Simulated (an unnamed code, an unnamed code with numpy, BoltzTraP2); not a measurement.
## CdF2: Seebeck coefficient, 900 K against p-type doping, fitted and tested on a withheld row

System: CdF2, 1 Cd and 2 F in the cell, space group Fm-3m. Cell as run: a = 3.746, b = 3.746, c = 3.746 Å, angles 60.0, 60.0, 60.0°, 3 atoms. From the study “Band extrema and thermoelectric coefficients of CdF2”.

Method: DFT LDA, scalar-relativistic, plane waves, PAW (unnamed code). Settings shared by all rows: cutoff 420 eV. Semilocal functionals usually give gaps that are too small, and light masses that are too light along with them. Spin–orbit coupling is left out, which can shift and split bands of the heavier elements.

Boltzmann transport in rigid bands with a constant relaxation time, without phonon drag. Mean of the diagonal.

The table, with one value held back:

| p-type doping (cm⁻³) | Seebeck coefficient, 900 K (μV/K) |
| --- | --- |
| 1.000e17 | 1117.7 |
| 1.000e18 | 919.3 |
| 3.000e18 | ? |
| 1.000e19 | 720.9 |
| 3.000e19 | 626.2 |
| 1.000e20 | 522.5 |
| 3.000e20 | 428.0 |
| 1.000e21 | 324.9 |

Q: What Seebeck coefficient, 900 K should the row at p-type doping = 3.000e18 cm⁻³ hold? Fit a suitable law to the other rows.

**Law.** For a non-degenerate semiconductor the Seebeck coefficient moves by (k/e) ln 10 = 198 μV/K for each decade of carriers, a straight line in log10 n. Only rows with |S| over 200 μV/K (a picked bound, near the onset of degeneracy) and past any maximum of |S| are used. In symbols, S = c0 + c1 log10 n, with Seebeck coefficient, 900 K in μV/K.

**Fit.** Least squares on 7 rows: the means are 19.2791 for log10 n and 665.643 for the value; the sums about the means are Sxx = 11.8636 and Sxy = -2352.21. So c1 = Sxy/Sxx = -198.271 and c0 = 665.643 − c1 × 19.2791 = 4488.14.

| p-type doping (cm⁻³) | log10 n | computed | fit | computed − fit |
| --- | --- | --- | --- | --- |
| 1.000e17 | 17 | 1117.7 | 1117.53 | 0.17 |
| 1.000e18 | 18 | 919.3 | 919.26 | 0.04 |
| 1.000e19 | 19 | 720.9 | 720.99 | -0.09 |
| 3.000e19 | 19.477 | 626.2 | 626.42 | -0.22 |
| 1.000e20 | 20 | 522.5 | 522.72 | -0.22 |
| 3.000e20 | 20.477 | 428.0 | 428.14 | -0.14 |
| 1.000e21 | 21 | 324.9 | 324.45 | 0.45 |

The slope is -198 μV/K a decade, 100 % of the non-degenerate 198.

**Prediction.** At p-type doping = 3.000e18 cm⁻³, log10 n = 18.477, so the law predicts 824.69 μV/K. The computed value is 824.6 μV/K, 0.09 below the prediction (under 0.1 % of it). The row lies between fitted rows, so this is an interpolation. The miss is smaller than the rms residual of the fit, 0.23.

Wall times in the study that this comes from, which may hold more runs than are used here (unnamed code, LDA, CdF2, 3 atoms, cutoff 420 eV), all on 2 threads of Arm Neoverse V2, shared host:

| run | k-mesh | dense mesh | runs | wall time |
| --- | --- | --- | --- | --- |
| SCF | 6×6×6 | – | 1 | 0.46 s |
| cell relaxation | 8×8×8 | – | 2 | 1.8 to 4 s each |
| SCF, dense-mesh levels and bands, from a saved state | 8×8×8 | 18×18×18 | 1 | 3.4 s |
| SCF and states at listed k-points, from a saved state | 8×8×8 | – | 3 | 0.9 to 2.5 s each |

[Hosts, paths, dates, database ids (printed as entryN), source tags and the programs' standing remarks are cut or masked in the printed files.]
